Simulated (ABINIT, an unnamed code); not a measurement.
TlCl (Fm-3m), treated twice.

```
Tl Cl
1.0
     0.00000    3.21955    3.21955
     3.21955    0.00000    3.21955
     3.21955    3.21955    0.00000
Tl Cl
1 1
Cartesian
  0.0000 0.0000 0.0000
  3.2196 3.2196 3.2196
```

The cell and positions are those that the Materials Project relaxed with its own functionals (PBE, PBE+U or r2SCAN), kept fixed. This is not the form that TlCl usually takes at ambient conditions. Spin-orbit coupling is left out unless a run names it.

The first (ABINIT, G0W0 on LDA, norm-conserving files, 4×4×4 mesh, 91 bands, screening to 141.5 eV, Godby-Needs plasmon pole) moved the gap on the mesh from 2.18 eV to 3.80 eV.

**Question.** What gap does the second give (ABINIT, G0W0 on LDA, norm-conserving files, 4×4×4 mesh, 91 bands, screening to 141.5 eV, Engel-Farid plasmon pole)?

3.88 eV, that is +0.08 eV from the first. These two treatments agree here; that need not hold for other pole counts or grids.

In the G0W0 run levels were corrected at 2 k points alone, so a gap called «on the mesh» is the least over those, and an edge elsewhere would be missed.

Where an edge is built on 6p states of lead, bismuth or thallium, scalar-relativistic gaps usually stand too wide, by a few tenths to over one eV.

Measured cost of this study's runs, whether or not they are used above (ABINIT, LDA, TlCl, 2 atoms, cutoff 27 Ha), all on 4 MPI ranks of Arm Neoverse N1, shared host:

| run | k-mesh | bands | screening cutoff | frequencies | runs | wall time |
| --- | --- | --- | --- | --- | --- | --- |
| SCF | 6×6×6 | – | – | – | 1 | 17 s |
| states at fixed density | 4×4×4 | 217 | – | – | 1 | 84 s |
| screening | 4×4×4 | 91 | 5.2 Ha | plasmon pole | 1 | 57 s |
| G0W0 self-energy | 4×4×4 | 91 | 5.2 Ha | plasmon pole | 2 | 12 to 23 s each |

Each time is that of one step. Some steps read the files of earlier runs, which need not all be listed here.

[Paths, hosts, dates, memory and timing lines, banners, echoed tables and standing remarks are left out of the program output.]

[Logs are printed without paths, hosts, clocks, repeated set-up lines and the standing remarks that a program may print on its own settings, such as how far it seeks lower states.]

[Runs of the session that timed out or met a known fault of the program may be left out.]

[Hosts, paths, dates, database ids (printed as entryN), source tags and the programs' standing remarks are cut or masked in the printed files.]

[G0W0 gaps are taken among the corrected bands and points alone; a level outside them can change the order at an edge.]

[Where the unnamed code stands beside ABINIT at settings called matched, ABINIT's density can come from a denser mesh and the files from another edition; pairs whose starting gaps differed by over 0.03 eV were left out, so agreement reads better than it is.]
